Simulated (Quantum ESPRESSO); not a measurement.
# ZnS under uniaxial strain along [110], part 2 of 3

How do the gap, the valleys and the masses of ZnS change under stress along [110]? The cell was relaxed beforehand at this level; its volume lies 2.4 % over that of the starting entry.

Quantum ESPRESSO 7.5; DFT PBE, scalar-relativistic, plane waves, PseudoDojo norm-conserving pseudopotentials, table sr-pbe-0.4.1-standard.

So far, gap (eV): step 4 (band edges, strain +0 %) 2.01; step 6 (strain -0.005) 2.00; step 8 (strain 0.005) 1.99.

The database entry behind the starting cell differs from later determinations by our own check (about 0.1 % short), so it need not match the best structure at ambient conditions.

### 9. Cell, strain -1 %

The cell differs from the one that the last finished run ended in (c 3.871 → 3.814 Å, α 59.8 → 60.3°, β 59.8 → 60.3°; other edges change by under 0.2 %).

Input file relax.in:

```
 &control
    calculation='relax',
    prefix='x',
    outdir='./tmp',
    pseudo_dir='./pseudo',
    tprnfor=.true.,
    tstress=.true.,
    forc_conv_thr=1.5d-04,
    etot_conv_thr=1.0d-06,
    nstep=40,
 /
 &system
    ibrav=0,
    nat=2,
    ntyp=2,
    ecutwfc=84.0,
    occupations='smearing',
    smearing='gaussian',
    degauss=0.001,
 /
 &electrons
    conv_thr=1.0d-10,
    mixing_beta=0.7,
    electron_maxstep=100,
 /
 &ions
 /
ATOMIC_SPECIES
 Zn     65.3800  Zn.upf
 S      32.0600  S.upf
CELL_PARAMETERS angstrom
    -0.013516252    2.710163526    2.740164015
     2.710163526   -0.013516252    2.740164015
     2.696647275    2.696647275    0.000000000
ATOMIC_POSITIONS crystal
 Zn     0.750000000   0.750000000   0.750000000
 S      0.000000000   0.000000000   0.000000000
K_POINTS automatic
 8 8 8 0 0 0
```

Started as:

```console
OMP_NUM_THREADS=1 mpirun -n 4 pw.x -nk 4 -in relax.in > relax.out
```

The log of the run:

```text
[banner, memory and clock lines left out]
Program PWSCF v.7.5

     Message from routine setup:
     using ibrav=0 with symmetry is DISCOURAGED, use correct ibrav instead

     G-vector sticks info

     bravais-lattice index     =            0
     lattice parameter (alat)  =       7.2831  a.u.
     unit-cell volume          =     271.6335 (a.u.)^3
     number of atoms/cell      =            2
     number of atomic types    =            2
[...]
bfgs converged in   5 scf cycles and   4 bfgs steps
     (criteria: energy <  1.0E-06 Ry, force <  1.5E-04 Ry/Bohr)

     End of BFGS Geometry Optimization

     Final energy             =    -440.2774668768 Ry

     File ./tmp/x.bfgs deleted, as requested
Begin final coordinates

ATOMIC_POSITIONS (crystal)
Zn               0.7491595886        0.7491595886        0.7508404114
S                0.0008404114        0.0008404114       -0.0008404114
End final coordinates

     XML data file, charge density, pseudopotentials, collected wavefunctions
[key lines of the parts left out:]
!    total energy              =    -440.27746688 Ry
the Fermi energy is     8.2755 ev
convergence has been achieved in   5 iterations
```

It took 97 s on 4 MPI ranks of Arm Neoverse V1, shared host; peak memory 0.2 GiB; 6.5 min of CPU time.

Hardly anything moved in the relaxation; the energy changed by under 0.2 meV an atom.

With a free strain of -0.01 % and +0.60 %, built into this cell, the stress on the free axes is gone.

### 10. Band edges, strain -1 %

Input file bands.in:

```
 &control
  verbosity = 'high'
    calculation='bands',
    prefix='x',
    outdir='./tmp',
    pseudo_dir='./pseudo',
 /
 &system
  nbnd = 21
    ibrav=0,
    nat=2,
    ntyp=2,
    ecutwfc=84.0,
    occupations='smearing',
    smearing='gaussian',
    degauss=0.001,
 /
 &electrons
  diago_full_acc = .true.
  diago_thr_init = 1.0d-9
    conv_thr=1.0d-10,
    mixing_beta=0.7,
    electron_maxstep=100,
 /
 ATOMIC_SPECIES
 Zn     65.3800  Zn.upf
 S      32.0600  S.upf
CELL_PARAMETERS angstrom
    -0.013516252    2.710163526    2.740164015
     2.710163526   -0.013516252    2.740164015
     2.696647275    2.696647275    0.000000000
ATOMIC_POSITIONS crystal
 Zn     0.749159589   0.749159589   0.750840411
 S      0.000840411   0.000840411  -0.000840411
K_POINTS crystal
 106
   0.000000000  0.000000000  0.000000000 1
  -0.000017209  0.003450687  0.003433478 1
   0.003450687 -0.000017209  0.003433478 1
   0.003488885  0.003488885  0.000000000 1
   0.002427836  0.002427836  0.004855671 1
  -0.002452173  0.002452173  0.000000000 1
   0.002454845  0.004907019  0.002427836 1
  -0.002479183 -0.000027010  0.002427836 1
      [... 98 more points cut here ...]
```

Started as:

```console
OMP_NUM_THREADS=1 mpirun -n 4 pw.x -nk 4 -in bands.in > bands.out
```

The log of the run:

```text
[banner, memory and clock lines left out]
Program PWSCF v.7.5

     Atomic positions and unit cell read from directory:
     ./tmp/x.save/

     Message from routine setup:
     using ibrav=0 with symmetry is DISCOURAGED, use correct ibrav instead

     G-vector sticks info

     bravais-lattice index     =            0
     lattice parameter (alat)  =       7.2831  a.u.
     unit-cell volume          =     271.6335 (a.u.)^3
     number of atoms/cell      =            2
     number of atomic types    =            2
     number of electrons       =        26.00
[...]
13.4743  18.5244  18.7084  18.7966  21.3237

          k = 0.0000 0.0049 0.0000 (  3527 PWs)   bands (ev):

[...]
13.4743  18.5244  18.7084  18.7966  21.3237

          k = 0.0000-0.0000 0.0049 (  3529 PWs)   bands (ev):

[...]
13.4749  18.5227  18.7100  18.7964  21.3245

     [... levels at further points cut ...]
          k = 0.0106-0.0106-0.0106 (  3530 PWs)   bands (ev):

  -117.8331 -71.9945 -71.9944 -71.9922  -5.9816   0.7523   0.7549   0.7614
     1.2256   1.2297   6.9715   6.9931   7.0518   9.0602  13.3443  13.4120
    13.4785  18.5127  18.6972  18.8102  21.3322

     XML data file, pseudopotentials, collected wavefunctions
```

Wall time 19 s (4 MPI ranks); peak memory 0.2 GiB.

Principal masses from central differences at 0.008 and 0.03 1/Å; none where several bands meet, where no mass tensor could be fitted or where the gap at the point is too small for a parabola; 0.04 and 0.08 1/Å away from Γ, extrapolated to zero step, since the plane-wave count jumps with k; none for the valence maximum, since another band lies close below it and the curvature changes within a few kT or between the two step lengths. Band extrema:

```
      band  point  k1  k2  k3  valleys in the zone  degeneracy  E - E_VBM (eV)  direct gap there (eV)  m1 (m_e)  m2 (m_e)  m3 (m_e)  DOS mass of one valley (m_e)  conductivity mass (m_e)  non-parabolicity (1/eV)
conduction      Γ   0   0   0                    1           1           1.986                  1.986     0.164     0.168     0.171                         0.168                    0.168                        -
   valence      Γ   0   0   0                    1           1               0                  1.986         -         -         -                             -                        -                        -
```

The gap is 1.986 eV, -23 meV against the first member of the series.

### 11. Cell, strain +1 %

The cell differs from the one that the last finished run ended in (c 3.814 → 3.891 Å, α 60.3 → 59.7°, β 60.3 → 59.7°; other edges change by under 0.2 %).

relax.in: that of step 9 with these lines changed.

```diff
@@ -31,5 +31,5 @@
 CELL_PARAMETERS angstrom
-    -0.013516252    2.710163526    2.740164015
-     2.710163526   -0.013516252    2.740164015
-     2.696647275    2.696647275    0.000000000
+     0.013309701    2.737815296    2.707689695
+     2.737815296    0.013309701    2.707689695
+     2.751124997    2.751124997    0.000000000
 ATOMIC_POSITIONS crystal
```

Started as:

```console
OMP_NUM_THREADS=1 mpirun -n 4 pw.x -nk 4 -in relax.in > relax.out
```

The log of the run:

```text
[banner, memory and clock lines left out]
Program PWSCF v.7.5

     Message from routine setup:
     using ibrav=0 with symmetry is DISCOURAGED, use correct ibrav instead

     G-vector sticks info

     bravais-lattice index     =            0
     lattice parameter (alat)  =       7.2766  a.u.
     unit-cell volume          =     273.9199 (a.u.)^3
     number of atoms/cell      =            2
     number of atomic types    =            2
[...]
bfgs converged in   5 scf cycles and   4 bfgs steps
     (criteria: energy <  1.0E-06 Ry, force <  1.5E-04 Ry/Bohr)

     End of BFGS Geometry Optimization

     Final energy             =    -440.2774708750 Ry

     File ./tmp/x.bfgs deleted, as requested
Begin final coordinates

ATOMIC_POSITIONS (crystal)
Zn               0.7508000866        0.7508000866        0.7491999134
S               -0.0008000866       -0.0008000866        0.0008000866
End final coordinates

     XML data file, charge density, pseudopotentials, collected wavefunctions
[key lines of the parts left out:]
!    total energy              =    -440.27747088 Ry
the Fermi energy is     8.0819 ev
convergence has been achieved in   5 iterations
```

The job ended after 98 s (4 MPI ranks; peak memory 0.2 GiB; 6.5 min of CPU time).

With a free strain of +0.02 % and -0.60 %, built into this cell, the stress on the free axes is gone.

### 12. Band edges, strain +1 %

Input file bands.in:

```
 &control
  verbosity = 'high'
    calculation='bands',
    prefix='x',
    outdir='./tmp',
    pseudo_dir='./pseudo',
 /
 &system
  nbnd = 21
    ibrav=0,
    nat=2,
    ntyp=2,
    ecutwfc=84.0,
    occupations='smearing',
    smearing='gaussian',
    degauss=0.001,
 /
 &electrons
  diago_full_acc = .true.
  diago_thr_init = 1.0d-9
    conv_thr=1.0d-10,
    mixing_beta=0.7,
    electron_maxstep=100,
 /
 ATOMIC_SPECIES
 Zn     65.3800  Zn.upf
 S      32.0600  S.upf
CELL_PARAMETERS angstrom
     0.013309701    2.737815296    2.707689695
     2.737815296    0.013309701    2.707689695
     2.751124997    2.751124997    0.000000000
ATOMIC_POSITIONS crystal
 Zn     0.750800087   0.750800087   0.749199913
 S     -0.000800087  -0.000800087   0.000800087
K_POINTS crystal
 106
   0.000000000  0.000000000  0.000000000 1
   0.000016946  0.003485895  0.003502841 1
   0.003485895  0.000016946  0.003502841 1
   0.003447538  0.003447538  0.000000000 1
   0.002476883  0.002476883  0.004953765 1
  -0.002452917  0.002452917  0.000000000 1
   0.002449760  0.004902677  0.002476883 1
  -0.002425794  0.000027123  0.002476883 1
      [... 98 more points cut here ...]
```

Started as:

```console
OMP_NUM_THREADS=1 mpirun -n 4 pw.x -nk 4 -in bands.in > bands.out
```

The log of the run:

```text
[banner, memory and clock lines left out]
Program PWSCF v.7.5

     Atomic positions and unit cell read from directory:
     ./tmp/x.save/

     Message from routine setup:
     using ibrav=0 with symmetry is DISCOURAGED, use correct ibrav instead

     G-vector sticks info

     bravais-lattice index     =            0
     lattice parameter (alat)  =       7.2766  a.u.
     unit-cell volume          =     273.9199 (a.u.)^3
     number of atoms/cell      =            2
     number of atomic types    =            2
     number of electrons       =        26.00
[...]
13.3569  18.4064  18.5573  18.6458  21.2503

          k =-0.0000 0.0049-0.0000 (  3579 PWs)   bands (ev):

[...]
13.3569  18.4064  18.5573  18.6458  21.2503

          k =-0.0000 0.0000 0.0049 (  3579 PWs)   bands (ev):

[...]
13.3575  18.4080  18.5558  18.6459  21.2499

     [... levels at further points cut ...]
          k = 0.0106-0.0106-0.0106 (  3573 PWs)   bands (ev):

  -117.9341 -72.0956 -72.0934 -72.0934  -6.0435   0.6638   0.6680   0.6713
     1.1274   1.1312   6.8587   6.8872   6.9156   8.9058  13.2397  13.2987
    13.3559  18.3949  18.5496  18.6554  21.2717

     XML data file, pseudopotentials, collected wavefunctions
```

Run time: 19 s. Hardware: 4 MPI ranks; peak memory 0.2 GiB; 77 s of CPU time.

Principal masses from central differences at 0.008 and 0.03 1/Å; none where several bands meet, where no mass tensor could be fitted or where the gap at the point is too small for a parabola; 0.04 and 0.08 1/Å away from Γ, extrapolated to zero step, since the plane-wave count jumps with k; none for the valence maximum, since another band lies close below it and the curvature changes within a few kT or between the two step lengths. Band extrema:

```
      band  point  k1  k2  k3  valleys in the zone  degeneracy  E - E_VBM (eV)  direct gap there (eV)  m1 (m_e)  m2 (m_e)  m3 (m_e)  DOS mass of one valley (m_e)  conductivity mass (m_e)  non-parabolicity (1/eV)
conduction      Γ   0   0   0                    1           1           1.965                  1.965     0.163     0.166     0.169                         0.166                    0.166                        -
   valence      Γ   0   0   0                    1           1               0                  1.965         -         -         -                             -                        -                        -
```

The gap is 1.965 eV, -44 meV against the first member of the series.

### 13. Cell, strain -1.5 %

The cell differs from the one that the last finished run ended in (c 3.891 → 3.794 Å, α 59.7 → 60.5°, β 59.7 → 60.5°; other edges change by under 0.2 %).

relax.in: that of step 11 with these lines changed.

```diff
@@ -31,5 +31,5 @@
 CELL_PARAMETERS angstrom
-     0.013309701    2.737815296    2.707689695
-     2.737815296    0.013309701    2.707689695
-     2.751124997    2.751124997    0.000000000
+    -0.019964552    2.702992396    2.748180798
+     2.702992396   -0.019964552    2.748180798
+     2.683027844    2.683027844    0.000000000
 ATOMIC_POSITIONS crystal
```

Started as:

```console
OMP_NUM_THREADS=1 mpirun -n 4 pw.x -nk 4 -in relax.in > relax.out
```

The log of the run:

```text
[banner, memory and clock lines left out]
Program PWSCF v.7.5

     Message from routine setup:
     using ibrav=0 with symmetry is DISCOURAGED, use correct ibrav instead

     G-vector sticks info

     bravais-lattice index     =            0
     lattice parameter (alat)  =       7.2844  a.u.
     unit-cell volume          =     270.9804 (a.u.)^3
     number of atoms/cell      =            2
     number of atomic types    =            2
[...]
bfgs converged in   5 scf cycles and   4 bfgs steps
     (criteria: energy <  1.0E-06 Ry, force <  1.5E-04 Ry/Bohr)

     End of BFGS Geometry Optimization

     Final energy             =    -440.2773607156 Ry

     File ./tmp/x.bfgs deleted, as requested
Begin final coordinates

ATOMIC_POSITIONS (crystal)
Zn               0.7487481930        0.7487481930        0.7512518070
S                0.0012518070        0.0012518070       -0.0012518070
End final coordinates

     XML data file, charge density, pseudopotentials, collected wavefunctions
[key lines of the parts left out:]
!    total energy              =    -440.27736072 Ry
the Fermi energy is     8.3298 ev
convergence has been achieved in   5 iterations
```

The job ended after 97 s (4 MPI ranks; peak memory 0.2 GiB).

With a free strain of -0.03 % and +0.89 %, built into this cell, the stress on the free axes is gone.

### 14. Band edges, strain -1.5 %

Input file bands.in:

```
 &control
  verbosity = 'high'
    calculation='bands',
    prefix='x',
    outdir='./tmp',
    pseudo_dir='./pseudo',
 /
 &system
  nbnd = 21
    ibrav=0,
    nat=2,
    ntyp=2,
    ecutwfc=84.0,
    occupations='smearing',
    smearing='gaussian',
    degauss=0.001,
 /
 &electrons
  diago_full_acc = .true.
  diago_thr_init = 1.0d-9
    conv_thr=1.0d-10,
    mixing_beta=0.7,
    electron_maxstep=100,
 /
 ATOMIC_SPECIES
 Zn     65.3800  Zn.upf
 S      32.0600  S.upf
CELL_PARAMETERS angstrom
    -0.019964552    2.702992396    2.748180798
     2.702992396   -0.019964552    2.748180798
     2.683027844    2.683027844    0.000000000
ATOMIC_POSITIONS crystal
 Zn     0.748748193   0.748748193   0.751251807
 S      0.001251807   0.001251807  -0.001251807
K_POINTS crystal
 106
   0.000000000  0.000000000  0.000000000 1
  -0.000025420  0.003441557  0.003416137 1
   0.003441557 -0.000025420  0.003416137 1
   0.003499092  0.003499092  0.000000000 1
   0.002415574  0.002415574  0.004831147 1
  -0.002451523  0.002451523  0.000000000 1
   0.002456258  0.004907780  0.002415574 1
  -0.002492206 -0.000040684  0.002415574 1
      [... 98 more points cut here ...]
```

Started as:

```console
OMP_NUM_THREADS=1 mpirun -n 4 pw.x -nk 4 -in bands.in > bands.out
```

The log of the run:

```text
[banner, memory and clock lines left out]
Program PWSCF v.7.5

     Atomic positions and unit cell read from directory:
     ./tmp/x.save/

     Message from routine setup:
     using ibrav=0 with symmetry is DISCOURAGED, use correct ibrav instead

     G-vector sticks info

     bravais-lattice index     =            0
     lattice parameter (alat)  =       7.2844  a.u.
     unit-cell volume          =     270.9804 (a.u.)^3
     number of atoms/cell      =            2
     number of atomic types    =            2
     number of electrons       =        26.00
[...]
13.5410  18.5079  18.7912  18.8497  21.2768

          k =-0.0000 0.0049 0.0000 (  3543 PWs)   bands (ev):

[...]
13.5410  18.5079  18.7912  18.8497  21.2768

          k =-0.0000 0.0000 0.0049 (  3545 PWs)   bands (ev):

[...]
13.5417  18.5062  18.7928  18.8495  21.2778

     [... levels at further points cut ...]
          k = 0.0106-0.0106-0.0106 (  3545 PWs)   bands (ev):

  -117.8043 -71.9661 -71.9660 -71.9628  -5.9633   0.7760   0.7799   0.7901
     1.2527   1.2590   6.9933   7.0189   7.1059   9.1024  13.3472  13.4474
    13.5452  18.4965  18.7802  18.8630  21.2867

     XML data file, pseudopotentials, collected wavefunctions
```

Run time: 18 s. Hardware: 4 MPI ranks; peak memory 0.2 GiB; 73 s of CPU time.

Principal masses from central differences at 0.008 and 0.03 1/Å; none where several bands meet, where no mass tensor could be fitted or where the gap at the point is too small for a parabola; 0.04 and 0.08 1/Å away from Γ, extrapolated to zero step, since the plane-wave count jumps with k. Band extrema:

```
      band  point  k1  k2  k3  valleys in the zone  degeneracy  E - E_VBM (eV)  direct gap there (eV)  m1 (m_e)  m2 (m_e)  m3 (m_e)  DOS mass of one valley (m_e)  conductivity mass (m_e)  non-parabolicity (1/eV)
conduction      Γ   0   0   0                    1           1           1.974                  1.974     0.163     0.168     0.173                         0.168                    0.168                        -
   valence      Γ   0   0   0                    1           1               0                  1.974     0.153     0.738      3.87                         0.759                    0.369                        -
```

The gap is 1.974 eV, -35 meV against the first member of the series.

### 15. Cell, strain +1.5 %

The cell differs from the one that the last finished run ended in (c 3.794 → 3.910 Å, α 60.5 → 59.5°, β 60.5 → 59.5°; other edges change by under 0.2 %).

relax.in: that of step 13 with these lines changed.

```diff
@@ -31,5 +31,5 @@
 CELL_PARAMETERS angstrom
-    -0.019964552    2.702992396    2.748180798
-     2.702992396   -0.019964552    2.748180798
-     2.683027844    2.683027844    0.000000000
+     0.019964552    2.744779876    2.699591474
+     2.744779876    0.019964552    2.699591474
+     2.764744428    2.764744428    0.000000000
 ATOMIC_POSITIONS crystal
```

Started as:

```console
OMP_NUM_THREADS=1 mpirun -n 4 pw.x -nk 4 -in relax.in > relax.out
```

The log of the run:

```text
[banner, memory and clock lines left out]
Program PWSCF v.7.5

     Message from routine setup:
     using ibrav=0 with symmetry is DISCOURAGED, use correct ibrav instead

     G-vector sticks info

     bravais-lattice index     =            0
     lattice parameter (alat)  =       7.2753  a.u.
     unit-cell volume          =     274.4838 (a.u.)^3
     number of atoms/cell      =            2
     number of atomic types    =            2
[...]
bfgs converged in   6 scf cycles and   5 bfgs steps
     (criteria: energy <  1.0E-06 Ry, force <  1.5E-04 Ry/Bohr)

     End of BFGS Geometry Optimization

     Final energy             =    -440.2773712566 Ry

     File ./tmp/x.bfgs deleted, as requested
Begin final coordinates

ATOMIC_POSITIONS (crystal)
Zn               0.7511886999        0.7511886999        0.7488113001
S               -0.0011886999       -0.0011886999        0.0011886999
End final coordinates

     XML data file, charge density, pseudopotentials, collected wavefunctions
[key lines of the parts left out:]
!    total energy              =    -440.27737126 Ry
the Fermi energy is     8.0365 ev
convergence has been achieved in   1 iterations
```

The job ended after 1.7 min (4 MPI ranks; peak memory 0.2 GiB).

With a free strain of +0.03 % and -0.89 %, built into this cell, the stress on the free axes is gone.

(Part 2 of 3 ends here.)

[Launcher and loader lines and one remark on files are left out of these logs.]

[Logs are printed without paths, hosts, clocks, repeated set-up lines and the standing remarks that a program may print on its own settings, such as how far it seeks lower states.]

[Hosts, paths, dates, database ids (printed as entryN), source tags and the programs' standing remarks are cut or masked in the printed files.]
